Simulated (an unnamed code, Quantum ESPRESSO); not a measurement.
**NdAl (Pm-3m): phonons and their coupling to the electrons**

Wanted: the coupling constant λ of NdAl (Pm-3m) at ambient pressure.

Calculated with Quantum ESPRESSO 7.5; DFT PBEsol, scalar-relativistic, plane waves, PseudoDojo norm-conserving, 4f in core pseudopotentials.

Most raw output is cut from this account.

### Step 1. The starting structure

The structure is cubic, space group Pm-3m (No. 221). The conventional cell has a = 3.730 Å, b = 3.730 Å, c = 3.730 Å, α = 90.00°, β = 90.00°, γ = 90.00°. Nearest to Nd lie 8 Al at 3.23 Å. Nearest to Al lie 8 Nd at 3.23 Å. Farther neighbours are not listed.

As a file:

```
CELL_PARAMETERS angstrom
3.73000 0.00000 0.00000
0.00000 3.73000 0.00000
0.00000 0.00000 3.73000
ATOMIC_POSITIONS crystal
Nd 0.50000 0.50000 0.50000
Al 0.00000 0.00000 0.00000
```

### Step 2. A probe with smearing

A cheap run with smearing and empty bands tells whether the crystal has a gap, which decides between fixed occupations and smearing later on.

The input, probe.in:

```
&control
   calculation = 'scf'
   prefix = 'x'
   outdir = './tmp'
   pseudo_dir = './pseudo'
   tprnfor = .true.
   tstress = .true.
   verbosity = 'high'
/
&system
   ibrav = 1
   celldm(1) = 7.04867844
   nat = 2
   ntyp = 2
   ecutwfc = 44.0
   input_dft = 'pbesol'
   occupations = 'smearing'
   smearing = 'gaussian'
   degauss = 0.01
/
&electrons
   conv_thr = 1.0d-07
   mixing_beta = 0.7
   electron_maxstep = 100
/
ATOMIC_SPECIES
 Nd    144.2420  Nd.upf
 Al     26.9815  Al.upf
ATOMIC_POSITIONS crystal
 Nd     0.500000000   0.500000000   0.500000000
 Al     0.000000000   0.000000000   0.000000000
K_POINTS automatic
 6 6 6 0 0 0
```

Launch:

```sh
$ OMP_NUM_THREADS=1 mpirun -n 4 pw.x -nk 4 -in probe.in > probe.out
```

Numbers from this step:

| Quantity | Value |
| --- | --- |
| volume per atom | 25.95 Å³ |
| pressure | -2.52 GPa |
| gap on the k-mesh | 0 eV |

No gap opens on this mesh, so smearing is kept; the start stands at -2.5 GPa.

### Step 3. Relaxation

Frequencies change by per cents with a per cent of volume, so the structure is first brought to rest at this level of theory.

The input, relax.in:

```
&control
   calculation = 'vc-relax'
   prefix = 'x'
   outdir = './tmp'
   pseudo_dir = './pseudo'
   tprnfor = .true.
   tstress = .true.
   forc_conv_thr = 2.0d-05
   etot_conv_thr = 1.0d-07
   nstep = 40
/
&system
   ibrav = 1
   celldm(1) = 7.04867844
   nat = 2
   ntyp = 2
   ecutwfc = 44.0
   input_dft = 'pbesol'
   occupations = 'smearing'
   smearing = 'gaussian'
   degauss = 0.02
/
&electrons
   conv_thr = 1.0d-11
   mixing_beta = 0.7
   electron_maxstep = 100
/
&ions
/
&cell
   press_conv_thr = 0.2
/
ATOMIC_SPECIES
 Nd    144.2420  Nd.upf
 Al     26.9815  Al.upf
ATOMIC_POSITIONS crystal
 Nd     0.500000000   0.500000000   0.500000000
 Al     0.000000000   0.000000000   0.000000000
K_POINTS automatic
 8 8 8 0 0 0
```

Launch:

```sh
$ OMP_NUM_THREADS=1 mpirun -n 4 pw.x -nk 4 -in relax.in > relax.out
```

Step by step:

| step | energy less that of the first step (eV) | largest force (eV/Å) | pressure (GPa) | volume (Å³) |
| --- | --- | --- | --- | --- |
| 1 | 0.0000 | 0.0000 | -2.46 | 51.90 |
| 2 | -0.0086 | 0.0000 | -1.79 | 51.25 |
| 3 | -0.0162 | 0.0000 | -0.72 | 50.28 |
| 4 | -0.0176 | 0.0000 | 0.03 | 49.65 |
| 5 | -0.0176 | 0.0000 | 0.00 | 49.68 |
| 6 | -0.0176 | 0.0000 | 0.00 | 49.68 |
| 7 | -0.0174 | 0.0000 | -0.01 | 49.68 |

| conventional cell, symmetrised | before | after | change |
| --- | --- | --- | --- |
| a (Å) | 3.730 | 3.676 | -1.4 % |
| b (Å) | 3.730 | 3.676 | -1.4 % |
| c (Å) | 3.730 | 3.676 | -1.4 % |
| volume (Å³/atom) | 25.95 | 24.84 | -4.3 % |

Final coordinates:

```
Nd Al
1.0
     3.67607    0.00000    0.00000
     0.00000    3.67607    0.00000
     0.00000    0.00000    3.67607
Nd Al
1 1
Direct
  0.50000 0.50000 0.50000
  0.00000 0.00000 0.00000
```

The last row of the table of steps is pw.x's closing run on a basis chosen anew for the final cell, so its energy can jump.

Read from the output:

```yaml
volume_per_atom: 24.84 Å³
pressure: -0.015 GPa
```

The volume changes by -4.3 % from the cell with which this run began.

### Step 4. Self-consistent run for the response

Perturbation theory inherits every error of the wavefunctions, so the threshold is set near the limit of the arithmetic. Smearing stays on, as the first look found no gap above 0.3 eV.

The input, scf.in:

```
&control
   calculation = 'scf'
   prefix = 'x'
   outdir = './tmp'
   pseudo_dir = './pseudo'
   tprnfor = .true.
   tstress = .true.
/
&system
   ibrav = 1
   celldm(1) = 6.94677352
   nat = 2
   ntyp = 2
   ecutwfc = 44.0
   input_dft = 'pbesol'
   occupations = 'smearing'
   smearing = 'gaussian'
   degauss = 0.02
/
&electrons
   conv_thr = 1.0d-12
   mixing_beta = 0.7
   electron_maxstep = 100
/
ATOMIC_SPECIES
 Nd    144.2420  Nd.upf
 Al     26.9815  Al.upf
ATOMIC_POSITIONS crystal
 Nd     0.500000000   0.500000000   0.500000000
 Al     0.000000000   0.000000000   0.000000000
K_POINTS automatic
 8 8 8 0 0 0
```

Launch:

```sh
$ OMP_NUM_THREADS=1 mpirun -n 4 pw.x -nk 4 -in scf.in > scf.out
```

The cell stands at -0.015 GPa, close enough for phonons.

### Step 5. Levels on a dense mesh

The coupling is a sum over pairs of states at the Fermi level and needs a much denser mesh than the density does.

scf_fit.in, as its differences from scf.in of step 4:

```diff
@@ -18,5 +18,6 @@
    degauss = 0.02
+   la2F = .true.
 /
 &electrons
-   conv_thr = 1.0d-12
+   conv_thr = 1.0d-10
    mixing_beta = 0.7
@@ -31,2 +32,2 @@
 K_POINTS automatic
- 8 8 8 0 0 0
+ 16 16 16 0 0 0
```

Launch:

```sh
$ OMP_NUM_THREADS=1 mpirun -n 4 pw.x -nk 4 -in scf_fit.in > scf_fit.out
```

Read from the output:

```yaml
pressure: -0.05500 GPa
```

### Step 6. Ground state

The run on the dense mesh left its levels for the electron-phonon sums; ph.x needs the ground state on the coarse mesh, so pw.x runs once more in the same folder.

scf.in is that of step 4.

Launch:

```sh
$ OMP_NUM_THREADS=1 mpirun -n 4 pw.x -nk 4 -in scf.in > scf.out
```

This step gave:

* pressure: -0.015 GPa

### Step 7. Linear response on the mesh

Linear response treats each wavevector in the unit cell, with no supercell; the 2×2×2 mesh fixes the range of the force constants to be had. The change of the potential is kept for the electron-phonon matrix elements.

The input, ph.in:

```
phonons
&inputph
   prefix = 'x'
   outdir = './tmp'
   fildyn = 'x.dyn'
   tr2_ph = 1.0d-18
   alpha_mix(1) = 0.4
   nmix_ph = 8
   ldisp = .true.
   nq1 = 2
   nq2 = 2
   nq3 = 2
   electron_phonon = 'interpolated'
   fildvscf = 'dvscf'
   el_ph_sigma = 0.005
   el_ph_nsigma = 10
/
```

Launch:

```sh
$ OMP_NUM_THREADS=1 mpirun -n 4 ph.x -nk 4 -in ph.in > ph.out
```

Numbers from this step:

```yaml
largest_acoustic_frequency_at_the_zone_centre_before_the_sum_rule: -4.58 cm⁻¹
highest_optical_zone_centre_mode_no_lo_to_term: 208.4 cm⁻¹
lowest_optical_zone_centre_mode: 208.4 cm⁻¹
lowest_mode_on_the_q_mesh_acoustic_ones_at_the_zone_centre_apart: 17.74 cm⁻¹
```

Frequencies (cm⁻¹) at each irreducible wavevector; negative means imaginary. Frequencies by wavevector:

| q (fractions) | star | mode 1 | mode 2 | mode 3 | mode 4 | mode 5 | mode 6 |
| --- | --- | --- | --- | --- | --- | --- | --- |
| 0 0 0 | 1 | -4.58 | -4.58 | -4.58 | 208.4 | 208.4 | 208.4 |
| 0 0 -0.5 | 3 | 81.96 | 81.96 | 128.3 | 206.3 | 206.3 | 210.9 |
| 0 -0.5 -0.5 | 3 | 17.74 | 17.74 | 59.97 | 223.8 | 248.2 | 248.2 |
| -0.5 -0.5 -0.5 | 1 | 129.2 | 129.2 | 129.2 | 237.4 | 237.4 | 237.4 |

Couplings of single modes at a Gaussian broadening of 0.02 Ry, as ph.x prints them; it sets λ to zero for modes under 20 cm⁻¹. Mode couplings:

| q (fractions) | mode | frequency (cm⁻¹) | λ | linewidth γ (GHz) |
| --- | --- | --- | --- | --- |
| 0 0 -0.5 | 1 | 81.96 | 0.0758 | 2.01 |
| 0 0 -0.5 | 2 | 81.96 | 0.0757 | 2.01 |
| 0 0 -0.5 | 3 | 128.3 | 0.1067 | 6.93 |
| 0 0 -0.5 | 4 | 206.3 | 0.0134 | 2.26 |
| 0 0 -0.5 | 5 | 206.3 | 0.0134 | 2.26 |
| 0 0 -0.5 | 6 | 210.9 | 0.0537 | 9.41 |
| 0 -0.5 -0.5 | 1 | 17.74 | 0 | 4.55 |
| 0 -0.5 -0.5 | 2 | 17.74 | 0 | 4.55 |
| 0 -0.5 -0.5 | 3 | 59.97 | 0.0516 | 0.73 |
| 0 -0.5 -0.5 | 4 | 223.8 | 3.00e-4 | 0.07 |
| 0 -0.5 -0.5 | 5 | 248.2 | 0.0165 | 4.01 |
| 0 -0.5 -0.5 | 6 | 248.2 | 0.0165 | 4.02 |
| -0.5 -0.5 -0.5 | 1 | 129.2 | 0.0242 | 1.59 |
| -0.5 -0.5 -0.5 | 2 | 129.2 | 0.024 | 1.58 |
| -0.5 -0.5 -0.5 | 3 | 129.2 | 0.0272 | 1.79 |
| -0.5 -0.5 -0.5 | 4 | 237.4 | 0.0323 | 7.19 |
| -0.5 -0.5 -0.5 | 5 | 237.4 | 0.0322 | 7.14 |
| -0.5 -0.5 -0.5 | 6 | 237.4 | 0.0325 | 7.23 |

Optical modes; normalised displacements of the dynamical-matrix file. Modes at Γ, with each element's share of the kinetic energy:

| mode | frequency (cm⁻¹) | symmetry | Nd % | Al % |
| --- | --- | --- | --- | --- |
| 1 | 208.4 | T1u | 16 | 84 |
| 2 | 208.4 | T1u | 16 | 84 |
| 3 | 208.4 | T1u | 16 | 84 |

Displacements in mode 2 (208.4 cm⁻¹), the largest set to 1:
```
Nd1  0.00  0.00 -0.19
Al2  0.00  0.00  1.00
```

The acoustic modes at Γ come out as far as 4.6 cm⁻¹ from zero, where they should vanish, a small numerical error.

### Step 8. Fourier transform to real space

The dynamical matrices of the mesh are Fourier-transformed to force constants in real space.

The input, q2r.in:

```
&input
   fildyn = 'x.dyn'
   zasr = 'crystal'
   flfrc = 'x.fc'
   la2F = .true.
/
```

Launch:

```sh
$ q2r.x < q2r.in > q2r.out
```

### Step 9. Interpolated phonon bands

From the force constants any wavevector is cheap; points of the mesh come back as solved, but for the sum rule and, in polar crystals, the LO-TO term at Γ; the rest is interpolation.

The input, matdyn.in:

```
&input
   asr = 'crystal'
   flfrc = 'x.fc'
   flfrq = 'x.freq'
   flvec = 'x.modes'
   q_in_band_form = .true.
   q_in_cryst_coord = .true.
/
8
  0.0000000   0.0000000   0.0000000  12  ! GAMMA
  0.0000000   0.5000000   0.0000000  12  ! X
  0.5000000   0.5000000   0.0000000  12  ! M
  0.0000000   0.0000000   0.0000000  12  ! GAMMA
  0.5000000   0.5000000   0.5000000  12  ! R
  0.0000000   0.5000000   0.0000000   1  ! X
  0.5000000   0.5000000   0.5000000  12  ! R
  0.5000000   0.5000000   0.0000000   1  ! M
```

Launch:

```sh
$ matdyn.x -in matdyn.in > matdyn.out
```

Read from the output:

```
lowest frequency on the path      : 0 cm⁻¹
mean frequency                    : 149.3 cm⁻¹
Debye temperature (second moment) : 313 K
logarithmic mean frequency        : 124.5 cm⁻¹
```

Matdyn.x, sum rule crystal. The phonon branches at the labelled points (cm⁻¹):

| point | branch 1 | branch 2 | branch 3 | branch 4 | branch 5 | branch 6 |
| --- | --- | --- | --- | --- | --- | --- |
| Γ | 0 | 0 | 0 | 208 | 208 | 208 |
| halfway | 58 | 58 | 88 | 207 | 207 | 211 |
| X | 82 | 82 | 128 | 206 | 206 | 211 |
| halfway | 54 | 72 | 82 | 215 | 232 | 232 |
| M | 18 | 18 | 60 | 224 | 248 | 248 |
| halfway | 24 | 66 | 104 | 208 | 211 | 231 |
| Γ | 0 | 0 | 0 | 208 | 208 | 208 |
| halfway | 74 | 74 | 81 | 224 | 226 | 226 |
| R | 129 | 129 | 129 | 237 | 237 | 237 |
| halfway | 52 | 88 | 105 | 220 | 236 | 240 |
| X | 82 | 82 | 128 | 206 | 206 | 211 |
| jump to R | 129 | 129 | 129 | 237 | 237 | 237 |
| halfway | 90 | 90 | 101 | 231 | 244 | 244 |
| M | 18 | 18 | 60 | 224 | 248 | 248 |

Lowest modes at the softest wavevector of the mesh; phase exp(i q.(R + tau)). Modes at q = (0.500, 0.500, 0.000), with each element's share of the kinetic energy:

| mode | frequency (cm⁻¹) | Nd % | Al % |
| --- | --- | --- | --- |
| 1 | 17.7 | 73 | 27 |
| 2 | 17.7 | 73 | 27 |
| 3 | 60.0 | 100 | 0 |
| 4 | 223.8 | 0 | 100 |
| 5 | 248.2 | 27 | 73 |
| 6 | 248.2 | 27 | 73 |

Displacements in mode 1 (17.7 cm⁻¹), the largest set to 1, in the home cell:
```
Nd1  0.00 -0.71  0.00
Al2 -1.00  0.00  0.00
```

Displacements in mode 5 (248.2 cm⁻¹), the largest set to 1, in the home cell:
```
Nd1  0.00 -0.27  0.00
Al2  1.00  0.00  0.00
```

Force constants by pair (phonopy on the run's constants); pairs near half the supercell's span include their periodic images. Pair force constants, by row:

| atom | neighbour | distance (Å) | third of the trace (eV/Å²) | along the pair's line (eV/Å²) |
| --- | --- | --- | --- | --- |
| Nd1 | itself | 0 | 6.044 | – |
| Nd1 | Al | 3.184 | -0.4535 | -2.02 |
| Nd1 | Nd | 3.676 | -0.8258 | -2.879 |
| Nd1 | Nd | 5.199 | 0.0656 | 0.2295 |
| Nd1 | Nd | 6.367 | -0.1353 | -0.1353 |
| Al2 | itself | 0 | 4.494 | – |
| Al2 | Nd | 3.184 | -0.4535 | -2.02 |
| Al2 | Al | 3.676 | -0.2875 | -0.2323 |
| Al2 | Al | 5.199 | 0.0387 | -0.0201 |
| Al2 | Al | 6.367 | -0.1195 | -0.1195 |

Harmonic mean-square displacement, third of the trace. Mean-square displacements:

| T (K) | Nd1 U_eq (Å²) | Al2 U_eq (Å²) |
| --- | --- | --- |
| 0 | 0.00166 | 0.00377 |
| 100 | 0.00464 | 0.00702 |
| 300 | 0.01322 | 0.01762 |
| 600 | 0.02629 | 0.03451 |

Mode patterns, pair constants, displacements and means over the zone were worked out by phonopy from the force constants of q2r.x.

All branches are real along the path.

### Step 10. Density of states

Sums over the zone need many more wavevectors than were solved, so the interpolation is sampled on a dense mesh.

The input, matdyn.in:

```
&input
   asr = 'crystal'
   flfrc = 'x.fc'
   dos = .true.
   fldos = 'x.dos'
   nk1 = 12
   nk2 = 12
   nk3 = 12
   deltaE = 0.3
   la2F = .true.
/
```

Launch:

```sh
$ matdyn.x -in matdyn.in > matdyn.out
```

This step gave:

| Item | Value |
| --- | --- |
| share of modes beyond 3i cm⁻¹ on the dense interpolated mesh | 0 |
| zero-point energy per atom | 27.76 meV |
| heat capacity at 300 K | 23.66 J/(mol atoms K) |
| vibrational entropy at 300 K | 38.40 J/(mol atoms K) |

The phonon density of states has structure finer than the step of the table below, so its rows give means over 10 cm⁻¹, whole bins alone (the curve runs from 0 to 248 cm⁻¹). Peaks (cm⁻¹: height): total 46.5: 0.0421, 69.0: 0.0505, 94.5: 0.0546, 208.5: 0.0879, 241.5: 0.0949; Al 208.5: 0.0822, 241.5: 0.0780; Nd 46.5: 0.0351, 69.0: 0.0462, 94.5: 0.0502, 241.5: 0.0169.

Tetrahedra. Phonon density of states against wavenumber; means over each step; values in 1/cm⁻¹/cell:

| wavenumber (cm⁻¹) | total | Al | Nd |
| --- | --- | --- | --- |
| 10 | 3.6e-4 | 5.8e-5 | 3.0e-4 |
| 20 | 0.00259 | 4.7e-4 | 0.00212 |
| 30 | 0.0134 | 0.00269 | 0.0107 |
| 40 | 0.0248 | 0.00468 | 0.0201 |
| 50 | 0.0349 | 0.00557 | 0.0293 |
| 60 | 0.0295 | 0.00383 | 0.0257 |
| 70 | 0.0462 | 0.00404 | 0.0421 |
| 80 | 0.0425 | 0.00378 | 0.0387 |
| 90 | 0.0391 | 0.00376 | 0.0354 |
| 100 | 0.0403 | 0.00272 | 0.0376 |
| 110 | 0.0178 | 1.0e-3 | 0.0168 |
| 120 | 0.00799 | 2.7e-4 | 0.00772 |
| 130 | 5.0e-4 | 3.8e-6 | 5.0e-4 |
| 140 | 0 | 0 | 0 |
| 150 | 0 | 0 | 0 |
| 160 | 0 | 0 | 0 |
| 170 | 0 | 0 | 0 |
| 180 | 0 | 0 | 0 |
| 190 | 0 | 0 | 0 |
| 200 | 0.0116 | 0.0113 | 3.6e-4 |
| 210 | 0.0684 | 0.0647 | 0.00367 |
| 220 | 0.0782 | 0.0726 | 0.00562 |
| 230 | 0.0630 | 0.0543 | 0.00863 |
| 240 | 0.0739 | 0.0606 | 0.0133 |

Harmonic thermodynamic functions per atom, summed over the density of states scaled to three modes an atom; melting is ignored. Thermodynamic functions:

| T (K) | F_vib (meV/atom) | S (J/mol-atom/K) | C_V (J/mol-atom/K) |
| --- | --- | --- | --- |
| 0 | 27.76 | 0 | 0 |
| 50 | 26.64 | 6.221 | 9.44 |
| 100 | 21.02 | 15.28 | 16.86 |
| 200 | -2.46 | 29.06 | 22.23 |
| 300 | -37.7 | 38.4 | 23.66 |
| 400 | -81.22 | 45.29 | 24.2 |
| 500 | -131.1 | 50.72 | 24.46 |
| 600 | -186 | 55.2 | 24.61 |
| 700 | -245.3 | 59 | 24.7 |
| 800 | -308.2 | 62.3 | 24.75 |
| 900 | -374.3 | 65.22 | 24.79 |
| 1000 | -443.2 | 67.83 | 24.82 |

At 300 K the heat capacity has reached 95 % of the Dulong-Petit value.

### Step 11. Cross-check with the unnamed code

A second program on the same cell, potentials, cutoff and meshes tests the implementation of the phonon response, not its convergence. Its couplings are summed in its own way. Its k mesh is centred on Γ.

This step: DFT PBEsol, scalar-relativistic, plane waves, norm-conserving pseudopotentials, 4f in core (unnamed code).

The input, input.yaml:

```yaml
crystal:
  lattice:
    - [3.6760742349, 0.0, 0.0]
    - [0.0, 3.6760742349, 0.0]
    - [0.0, 0.0, 3.6760742349]
  atoms:
    - { symbol: Nd, position: [0.5, 0.5, 0.5] }
    - { symbol: Al, position: [0.0, 0.0, 0.0] }
kpoints:
  mp_grid: { grid: [8, 8, 8] }
hamiltonian:
  xc: pbesol
  pseudopotentials:
    kind: nc
    paw: { Nd: "pseudopotentials/pbe/nc/lanthanide_3plus/Nd.nc.paw" }
    accuracy: standard
scf:
  occupations: { method: gaussian, width: 0.27211 }
output:
  eigenvalues: true
basis:
  ecutwfc: 598.65
phonons:
  method: dfpt
  qmesh: [2, 2, 2]
  temperatures: { t_max: 1000, t_step: 50 }
  qpath:
    path:
      - [[0.0, 0.0, 0.0], [0.0, 0.5, 0.0], [0.5, 0.5, 0.0], [0.0, 0.0, 0.0], [0.5, 0.5, 0.5], [0.0, 0.5, 0.0]]
      - [[0.5, 0.5, 0.5], [0.5, 0.5, 0.0]]
    npoints: 12
  electrical_resistivity: { temperatures: [77, 300], mesh: [16, 16, 16] }
```

Launch:

```sh
$ dft run input.yaml --threads 4 --pin off --max-ram 8192MiB --backend cpu --events-out ev --progress --plain --runs-dir out
```

Elapsed: 27 s, on 4 threads; peak memory 0.95 GiB; 1.7 min of CPU time.

This step gave:

```yaml
sum_rule_residual_before_enforcement: 5.09e-5 eV/Å²
mean_frequency: 149.2 cm⁻¹
logarithmic_mean_frequency: 124.4 cm⁻¹
electron_phonon_coupling_constant: 0.2517
logarithmic_mean_frequency_weighted_by_the_coupling: 77.4 K
lowest_mode_on_the_q_mesh_acoustic_ones_at_the_zone_centre_apart: 16.37 cm⁻¹
zero_point_energy_per_atom: 27.75 meV
vibrational_entropy_at_300_k: 38.48 J/(mol atoms K)
```

The alpha^2 F has structure finer than the step of the table below, so its rows give means over 1 meV, whole bins alone (the curve runs from 0.06 to 30.7 meV). Peaks (meV: height): 3.7: 0.0778, 10.0: 0.0897, 25.9: 0.140, 29.7: 0.203.

The alpha^2 F by phonon energy; means over each step:

phonon energy (meV), alpha^2 F and a bar:
```
        1      0.001 
        2      0.009 ##
        3      0.057 #############
        4      0.075 #################
        5      0.073 #################
        6      0.060 ##############
        7      0.044 ##########
        8      0.042 ##########
        9      0.055 #############
       10      0.073 #################
       11      0.051 ############
       12      0.054 ############
       13      0.036 ########
       14      0.022 #####
       15      0.013 ###
       16      0.001 
       17      0.000 
       18      0.000 
       19      0.000 
       20      0.000 
       21      0.000 
       22      0.000 
       23      0.000 
       24      0.000 
       25      0.033 #######
       26      0.106 ########################
       27      0.075 #################
       28      0.078 ##################
       29      0.117 ###########################
       30      0.131 ##############################
```

### Step 12. The two compared: QE PseudoDojo and the unnamed code, PseudoDojo

Numbers from this step:

- root-mean-square difference: 0.47 cm⁻¹
- largest difference: 1.37 cm⁻¹
- root-mean-square difference on the path: 0.3 cm⁻¹
- largest difference on the path: 1.3 cm⁻¹

The 12 of 21 modes that differ most. Frequencies side by side:

| q (reciprocal lattice) | mode | QE PseudoDojo (cm⁻¹) | unnamed code, PseudoDojo (cm⁻¹) |
| --- | --- | --- | --- |
| 0 0 0 | 4 | 208.4 | 208.4 |
| 0 0 -0.5 | 1 | 81.96 | 82.22 |
| 0 0 -0.5 | 2 | 81.96 | 82.22 |
| 0 0 -0.5 | 3 | 128.3 | 128.2 |
| 0 -0.5 -0.5 | 1 | 17.74 | 16.37 |
| 0 -0.5 -0.5 | 2 | 17.74 | 16.37 |
| 0 -0.5 -0.5 | 3 | 59.97 | 60.5 |
| 0 -0.5 -0.5 | 5 | 248.2 | 248.1 |
| 0 -0.5 -0.5 | 6 | 248.2 | 248.1 |
| -0.5 -0.5 -0.5 | 1 | 129.2 | 128.8 |
| -0.5 -0.5 -0.5 | 2 | 129.2 | 128.8 |
| -0.5 -0.5 -0.5 | 3 | 129.2 | 128.8 |

The two runs side by side. Further quantities:

| quantity | QE PseudoDojo | unnamed code, PseudoDojo |
| --- | --- | --- |
| λ | 0.71 | 0.252 |
| ω_log (K) | 75.55 | 77.4 |

The interpolated bands of the two lie on top of each other.

At the solved wavevectors the largest difference (acoustic modes at Γ apart) is 0.6 % of the highest mode, but 8 % of the mode at 18 cm⁻¹ on which it sits; λ differs by 182 %.

### Step 13. Summary of results

* space group after relaxation: Pm-3m
* volume per atom: 24.8 Å³
* highest optical zone-centre mode (no LO-TO term): 208.4 cm⁻¹
* q mesh: 2×2×2
* lowest mode on the q mesh (acoustic ones at the zone centre apart): 17.7 cm⁻¹
* zero-point energy per atom: 27.8 meV
* heat capacity at 300 K: 23.7 J/(mol atoms K)
* vibrational entropy at 300 K: 38.4 J/(mol atoms K)
* imaginary modes on the q mesh: none
* largest difference from the unnamed code, PseudoDojo: 1.37 cm⁻¹

**Reading.** The λ that matdyn.x prints is not taken as a result: the unnamed code's value on the same meshes differs by more than 30 %. NdAl (Pm-3m) is dynamically stable on the 2×2×2 mesh; its spectrum reaches 248 cm⁻¹. At the PBEsol level the optical modes of NdAl (Pm-3m) at the zone centre lie at 208 cm⁻¹. QE PseudoDojo and the unnamed code, PseudoDojo differ by 0.5 cm⁻¹ in the root mean square and by 1.4 cm⁻¹ at most, 0.6 % of the highest mode compared (acoustic modes at Γ left out; ph.x's values are those before the sum rule). These are harmonic frequencies at zero temperature: anharmonic shifts and linewidths and thermal expansion are left out. Spin-orbit coupling is left out, which can matter for the heavy elements here. In a metal the frequencies hang on the k mesh and the smearing, most of all near Kohn anomalies. The 4f electrons are frozen in the core as for a trivalent ion, in files made for PBE, so their moments and any magnetic order are left out. The relaxation ran at 44 Ry, under the 48 Ry recommended for these files; the stress of so short a basis can leave the cell about one per cent too small. The unnamed code warns that the cutoff lies 8 % under the one recommended for these files; agreement at one cutoff is not convergence. The q mesh stands for a supercell only 7.4 Å across, so branches between the solved wavevectors are rough.

[Host names and launcher messages were left out of these logs when they were recorded.]

[Logs are printed without paths, hosts, clocks, repeated set-up lines and the standing remarks that a program may print on its own settings, such as how far it seeks lower states.]

[Hosts, paths, dates, database ids (printed as entryN), source tags and the programs' standing remarks are cut or masked in the printed files.]
